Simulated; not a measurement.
## Collinear magnetic orders of CaMn2As2: cost of one run

PBEsol; plane-wave spin-polarised DFT, collinear, PAW, self-consistent single point; PAW set soft_1. The cell holds 10 atoms.

The cell is doubled to 10 atoms to hold this order.

The input, input.yaml:

```yaml
crystal:
  lattice:
    - [4.0003377127, 0.0, 0.0]
    - [-4.0003377128, 6.9287881658, 0.0]
    - [-2.0001688564, 3.4643940829, 6.995535]
  atoms:
    - { symbol: Ca, position: [0.0, 0.0, 0.0] }
    - { symbol: Ca, position: [0.0, 0.5, 0.0] }
    - { symbol: Mn, position: [0.33333333, 0.025398835, 0.615869], spin: 3.5 }
    - { symbol: Mn, position: [0.33333333, 0.525398835, 0.615869], spin: -3.5 }
    - { symbol: Mn, position: [0.66666667, 0.974601165, 0.384131], spin: -3.5 }
    - { symbol: Mn, position: [0.66666667, 0.474601165, 0.384131], spin: 3.5 }
    - { symbol: As, position: [0.66666667, 0.802117165, 0.729099] }
    - { symbol: As, position: [0.66666667, 0.302117165, 0.729099] }
    - { symbol: As, position: [0.33333333, 0.197882835, 0.270901] }
    - { symbol: As, position: [0.33333333, 0.697882835, 0.270901] }
magnetization:
  spin_polarized: true
kpoints:
  mp_grid: { grid: [12, 6, 12] }
hamiltonian:
  xc: pbesol
  pseudopotentials: { kind: paw, paw: { folder: soft_1 }, xc_functional: pbe }
scf:
  occupations: { method: fermi_dirac, width: 0.1 }
  lower_state_search: "off"
checkpoint:
  write: ground.run
  compress: false
  write_wavefunctions: false
  write_every: 100000
```

Launch:

```console
$ dft run input.yaml --threads 4 --pin off --max-ram 8192MiB --backend cpu --events-out ev --progress --plain --runs-dir out
```

The cutoff in use is 420 eV. For reference, a run of the same kind (10 atoms, 134 k-points, 93 bands, 3,817 plane waves and two spins; 14 SCF cycles) took 43 s and 2.6 GiB on the same hardware.

What time and memory should one allow on 4 threads of Intel Xeon Platinum 8223CL at 3.00GHz (Skylake/Cascade Lake), shared host?

A cutoff of 420 eV is a sphere of radius 10.5 Å⁻¹, so a cell of 194 Å³ holds about V·G³/6π² = 3,789 plane waves. Symmetry cuts the 12×6×12 mesh from 864 to 242 points. The run has 242 k-points, 93 bands, 3,823 plane waves and two spins. Taking the work of a cycle as k-points × spins × bands × plane waves, that is 1.8 times the reference, or 78 s at the reference's 14 cycles. The run needed as many. One copy of the wavefunctions takes 2.6 GiB at 16 bytes a coefficient, against 1.4 GiB in the reference; grids, projectors and work arrays come on top. Measured: about 79 s, with a peak of 4.2 GiB. The estimate holds within 25 %.

[Logs and program files are shortened in this print: banners, set-up blocks, solver, clock and traceback lines can be left out without a mark of their own.]

[Logs are printed without paths, hosts, clocks, repeated set-up lines and the standing remarks that a program may print on its own settings, such as how far it seeks lower states.]

[Hosts, paths, dates, database ids (printed as entryN), source tags and the programs' standing remarks are cut or masked in the printed files.]

[Where a cell is said to come from a database of computed structures, the database is the Materials Project.]
